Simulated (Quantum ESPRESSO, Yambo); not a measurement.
# Quasiparticle gap of P2Ru (Pnnm) in Yambo, part 2 of 3

Aim: the G0W0 gap of P2Ru (Pnnm) on LDA, step by step.

Quantum ESPRESSO 7.5 and Yambo 5.3.0; LDA and many-body steps on it, plane waves. Known limits of the many-body steps: not at the basis limit; no spin polarisation; d states lean on the start; no spin-orbit coupling; coarse k mesh.

So far. Step 2 (Ground state): The gap is indirect, with the least direct gap 0.49 eV higher. Step 3 (Bands along the symmetry lines): The gap is 0.461 eV, as in the run before at this level.

### 4. Empty states on the mesh, 4×4×6 mesh, 153 bands

Level of this step: DFT, LDA, plane waves, norm-conserving pseudopotentials (Quantum ESPRESSO).

The sums over transitions need many empty states on a uniform mesh; this step solves for them.

pw.in

```
&control
  calculation = 'nscf'
  prefix = 'x'
  outdir = 'o'
  pseudo_dir = 'pseudo'
/
&system
  ibrav = 0
  nat = 6
  ntyp = 2
  ecutwfc = 80.0
  nbnd = 153
  force_symmorphic = .true.
/
&electrons
  conv_thr = 1e-9
  electron_maxstep = 80
  diago_full_acc = .true.
  diago_thr_init = 5e-6
/
ATOMIC_SPECIES
  P 30.974 P.upf
  Ru 101.07 Ru.upf
CELL_PARAMETERS angstrom
  5.1169000000 0.0000000000 0.0000000000
  0.0000000000 5.8915000000 0.0000000000
  0.0000000000 0.0000000000 2.8709000000
ATOMIC_POSITIONS crystal
  P 0.1617000000 0.3727000000 0.0000000000
  P 0.8383000000 0.6273000000 0.0000000000
  P 0.6617000000 0.1273000000 0.5000000000
  P 0.3383000000 0.8727000000 0.5000000000
  Ru 0.0000000000 0.0000000000 0.0000000000
  Ru 0.5000000000 0.5000000000 0.5000000000
K_POINTS automatic
  4 4 6 0 0 0
```

Run with:

```sh
OMP_NUM_THREADS=1 mpirun -n 16 pw.x -nk 4 -in pw.in > pw.out
```

The log of the run:

```text
[banner, memory and clock lines left out]
Program PWSCF v.7.5 starts

     Atomic positions and unit cell read from directory:
     o/x.save/

     Message from routine setup:
     using ibrav=0 with symmetry is DISCOURAGED, use correct ibrav instead

     bravais-lattice index     =            0
     lattice parameter (alat)  =       9.6695  a.u.
     unit-cell volume          =     584.0466 (a.u.)^3
     number of atoms/cell      =            6
     number of atomic types    =            2
     number of electrons       =        52.00
     number of Kohn-Sham states=          153
     kinetic-energy cutoff     =      80.0000  Ry
     charge density cutoff     =     320.0000  Ry
     Exchange-correlation= SLA  PW   NOGX NOGC
                           (   1   4   0   0   0   0   0)

     celldm(1)=   9.669540  celldm(2)=   0.000000  celldm(3)=   0.000000
     celldm(4)=   0.000000  celldm(5)=   0.000000  celldm(6)=   0.000000

     crystal axes: (cart. coord. in units of alat)
               a(1) = (   1.000000   0.000000   0.000000 )
               a(2) = (   0.000000   1.151381   0.000000 )
               a(3) = (   0.000000   0.000000   0.561062 )

     reciprocal axes: (cart. coord. in units 2 pi/alat)
               b(1) = (  1.000000  0.000000  0.000000 )
               b(2) = (  0.000000  0.868522  0.000000 )
               b(3) = (  0.000000  0.000000  1.782333 )
     Pseudo is Norm-conserving + core correction, Zval =  5.0
     Generated using ONCVPSP code by D. R. Hamann
     Using radial grid of 1298 points,  6 beta functions with:
     Pseudo is Norm-conserving + core correction, Zval = 16.0
     Generated using ONCVPSP code by D. R. Hamann
     Using radial grid of 1548 points,  6 beta functions with:
     P                 5.00    30.97400     P ( 1.00)
     Ru               16.00   101.07000     Ru( 1.00)

      4 Sym. Ops., with inversion, found

   Cartesian axes

     site n.     atom                  positions (alat units)
         1        P      tau(   1) = (   0.1617000   0.4291196   0.0000000  )
         2        P      tau(   2) = (   0.8383000   0.7222611   0.0000000  )
         3        P      tau(   3) = (   0.6617000   0.1465708   0.2805312  )
         4        P      tau(   4) = (   0.3383000   1.0048100   0.2805312  )
         5        Ru     tau(   5) = (   0.0000000   0.0000000   0.0000000  )
         6        Ru     tau(   6) = (   0.5000000   0.5756904   0.2805312  )

     number of k points=    40
                       cart. coord. in units 2pi/alat
        k(    1) = (   0.0000000   0.0000000   0.0000000), wk =   0.0208333
        k(    2) = (   0.0000000   0.0000000   0.2970555), wk =   0.0416667
        k(    3) = (   0.0000000   0.0000000   0.5941110), wk =   0.0416667
[...]
[... 28 further rows ...]
        k(   39) = (  -0.2500000   0.2171306  -0.5941110), wk =   0.0833333
        k(   40) = (  -0.2500000   0.2171306   0.8911665), wk =   0.0416667

     Dense  grid:    56515 G-vectors     FFT dimensions: (  60,  64,  32)

     The potential is recalculated from file :
     o/x.save/charge-density

     Starting wfcs are   36 randomized atomic wfcs +  117 random wfcs

     Band Structure Calculation

     End of band structure calculation

          k = 0.0000 0.0000 0.0000 (  7043 PWs)   bands (ev):

   -58.4755 -58.4749 -28.7050 -28.7010 -28.5453 -28.5441 -28.3884 -28.3814
    -0.3186   1.5747   3.9969   4.5781   7.0781   8.1812   8.7007   9.5714
     9.9667  10.7665  10.7691  11.3743  11.6156  11.6878  12.4933  12.8705
[...]
[... 8 further rows ...]
[...]
76.8480

          k = 0.0000 0.0000 0.2971 (  7063 PWs)   bands (ev):

[...]
[... 8 further rows ...]
[...]
75.5387

          k = 0.0000 0.0000 0.5941 (  7024 PWs)   bands (ev):

[...]
42.8561  43.7213  43.8023  43.9448  44.5710  44.7839  45.1191  45.8255
     [... 8 further rows ...]
    72.0503  72.5578  72.5692  72.6245  73.3218  73.8241  74.5091  74.5549
    74.6432

          k = 0.0000 0.0000-0.8912 (  7052 PWs)   bands (ev):

     [... further k-points ...]

     highest occupied, lowest unoccupied level (ev):    13.7051   14.2534

     XML data file, pseudopotentials, collected wavefunctions
```

Run time: 39 s. Hardware: 16 MPI ranks of Arm Neoverse V1, shared host; peak memory 1.1 GiB; 10 min of CPU time.

Numbers from this step:

| Item | Value |
| --- | --- |
| gap | 0.5482 eV |
| k of the valence top | 0, -0.5, -0.5 |
| k of the conduction bottom | 0, 0, 0.1667 |
| least direct gap | 1.179 eV |
| k points computed | 40 |
| lowest point of the top converged band, above the valence top | 60.7533 eV |

On this mesh the gap is 0.548 eV. The earlier step found 0.461 eV, so this mesh misses an edge.

### 5. Conversion and set-up

This step: Yambo 5.3.0; conversion and set-up on LDA, plane waves, norm-conserving pseudopotentials.

The states are converted to the many-body program's format and the q mesh is built.

Run with:

```sh
(cd o/x.save; p2y > p2y.log; mv SAVE ../..); yambo > setup.log
```

The log of the run:

```text
 Yambo, version 5.3.0

 [02] CORE Variables Setup
 =========================

  [02.01] Unit cells
  ==================

  Cell kind             :  Unknown
  Atoms in the cell     :  P  Ru
  number of P  atoms    :   4
  number of Ru atoms    :  2

  List of atomic masses
  Mass of P     :  30.97400
  Mass of Ru    :  101.0700

  List of atomic coordinates    : [cc]
  P1       :  1.563565  4.149389  0.000000  order 1
  P2       :  8.105975  6.983933  0.000000  order 2
  P3       :  6.398334  1.417272  2.712607  order 3
  P4       :  3.271205  9.716050  2.712607  order 4
  Ru1       :  0.000000  0.000000  0.000000  order 5
  Ru2       :  4.834770  5.566661  2.712607  order 6

  Alat factors          :   9.66954  11.13332   5.42521 [a.u.]
  Direct lattice volume :  584.0466 [a.u.]
  Direct lattice vectors:  A[ 1 ]  A[ 2 ]  A[ 3 ]
   A[ 1 ]:  1.000000  0.000000  0.000000  [iru]
   9.669540  0.000000  0.000000  [cc]
   A[ 2 ]:  0.000000  1.000000  0.000000  [iru]
    0.00000  11.13332   0.00000  [cc]
   A[ 3 ]:  0.000000  0.000000  1.000000  [iru]
   0.000000  0.000000  5.425215  [cc]

  Recip. lattice volume :  0.424710 [a.u.]
  Recip. lattice vectors:  B[ 1 ]  B[ 2 ]  B[ 3 ]
   B[ 1 ]:  1.000000  0.000000  0.000000  [iku]
   0.649792  0.000000  0.000000  [cc]
   B[ 2 ]:  0.000000  1.000000  0.000000  [iku]
   0.000000  0.564359  0.000000  [cc]
   B[ 3 ]:  0.000000  0.000000  1.000000  [iku]
   0.000000  0.000000  1.158145  [cc]

  [02.02] Symmetries
  ==================

  Inversion symmetry    : yes
  Spatial inversion     : yes
  Inversion index       :  3
  K-space Time-reversal : no
  Magnetic symmetries   : no
  Group table correct   : yes
  Symmetries units      :  [cc]

   [S 1]:  1.000000  0.000000  0.000000  0.000000  1.000000  0.000000  0.000000  0.000000  1.000000
   [S 2]: -1.000000  0.000000  0.000000  0.000000 -1.000000  0.000000  0.000000  0.000000  1.000000
   [S 3]: -1.000000  0.000000  0.000000  0.000000 -1.000000  0.000000  0.000000  0.000000 -1.000000
   [S 4]:  1.000000  0.000000  0.000000  0.000000  1.000000  0.000000  0.000000  0.000000 -1.000000

  [02.03] Reciprocal space
  ========================

  nG shells         :   7721
  nG charge         :   56515
  nG WFs            :   8787
  nC WFs            :   7104
  G-vecs. in first 80 shells:  [ Number ]
    1   3   5   9  11  13  17  19  23
    27   31   39   43   45   49   53   61   65
    73   75   79   83   91   95  103  107  109
[...]
369   371   375   379   383   387   391   399
  ...
  Shell energy in first 80 shells:  [ mHa ]
[...]
4207.73      4326.97      4448.04      4582.63      4651.91      4685.48      4741.88      4811.09      4825.72
    4863.02      4960.31      5118.69      5219.63      5230.60      5277.86      5437.11      5441.72      5481.74
[...]
K [14]         [rlu]:  0.250000  0.000000  0.166667
         WF components:   7056
  [... 25 further k-points ...]
  K [40]         [rlu]: -0.250000  0.250000  0.500000
         WF components:   7058

  [02.05] Energies & Occupations
  ==============================

  [X] === General ===
  [X] Electronic Temperature                        :  0.000000  0.000000 [eV K]
  [X] Bosonic    Temperature                        :  0.000000  0.000000 [eV K]
  [X] Finite Temperature mode                       : no
  [X] El. density                                   :  0.60083E+24 [cm-3]
  [X] Fermi Level                                   :  13.70514 [eV]

  [X] === Gaps and Widths ===
  [X] Conduction Band Min                           :  0.548228 [eV]
  [X] Valence Band Max                              :  0.000000 [eV]
  [X] Filled Bands                                  :  26
  [X] Empty Bands                                   :   27  153
  [X] Direct Gap                                    :  1.178833 [eV]
  [X] Direct Gap localized at k                     :   6
  [X] Indirect Gap                                  :  0.548228 [eV]
  [X] Indirect Gap between kpts                     :  12   2
  [X] Last valence band width                       :  1.302964 [eV]
  [X] 1st conduction band width                     :  3.265674 [eV]

  E @ K [ 1]:  [eV]
  -72.18058 -72.18005 -42.41012 -42.40613 -42.25038 -42.24919 -42.09356 -42.08652
[...]
occ @ K [ 1]
[...]
E @ K [ 2]:  [eV]
[...]
occ @ K [ 2]
[...]
E @ K [ 3]:  [eV]
[...]
occ @ K [ 3]
[...]
E @ K [ 8]:  [eV]
[...]
occ @ K [ 8]
[...]
E @ K [ 9]:  [eV]
[...]
occ @ K [ 9]
[...]
E @ K [10]:  [eV]
[...]
occ @ K [10]
[...]
E @ K [11]:  [eV]
[...]
occ @ K [11]
[...]
E @ K [12]:  [eV]
[...]
occ @ K [12]
[...]
E @ K [13]:  [eV]
[...]
occ @ K [13]
[...]
E @ K [14]:  [eV]
[...]
occ @ K [14]
[...]
[... 25 further k-points ...]
  E @ K [40]:  [eV]
[...]
occ @ K [40]
[...]
0.000000  0.000000  0.000000  0.000000  0.000000  0.000000  0.000000  0.000000
   0.000000  0.000000  0.000000  0.000000  0.000000  0.000000  0.000000  0.000000

 [03] Transferred momenta grid and indexing
 ==========================================

 IBZ Q-points                                      :   40
 BZ  Q-points                                      :   96

 K/Q-points units:
 rlu = crystal or reduced units; cc = cartesian coordinates; iku = interal k-units

 Q [ 1]         [rlu]:  0.000000  0.000000  0.000000
 Q [ 2]         [rlu]:  0.000000  0.000000  0.166667
 Q [ 3]         [rlu]:  0.000000  0.000000  0.333333
[...]
Q [ 8]         [rlu]:  0.000000  0.250000 -0.500000
 Q [ 9]         [rlu]:  0.000000 -0.500000  0.000000
 Q [10]         [rlu]:  0.000000 -0.500000  0.166667
     [... 28 further rows ...]
 Q [39]         [rlu]: -0.250000  0.250000 -0.333333
 Q [40]         [rlu]: -0.250000  0.250000  0.500000

  [03.01] X indexes
  =================

   [03.01.01] Sigma indexes
   ========================

 [06] Game Over & Game summary
```

[end of part 2 of 3]

[Paths, hosts, dates, memory and timing lines, banners, echoed tables and standing remarks are left out of the program output.]

[Logs are printed without paths, hosts, clocks, repeated set-up lines and the standing remarks that a program may print on its own settings, such as how far it seeks lower states.]

[Runs of the session that timed out or met a known fault of the program may be left out.]

[Hosts, paths, dates, database ids (printed as entryN), source tags and the programs' standing remarks are cut or masked in the printed files.]
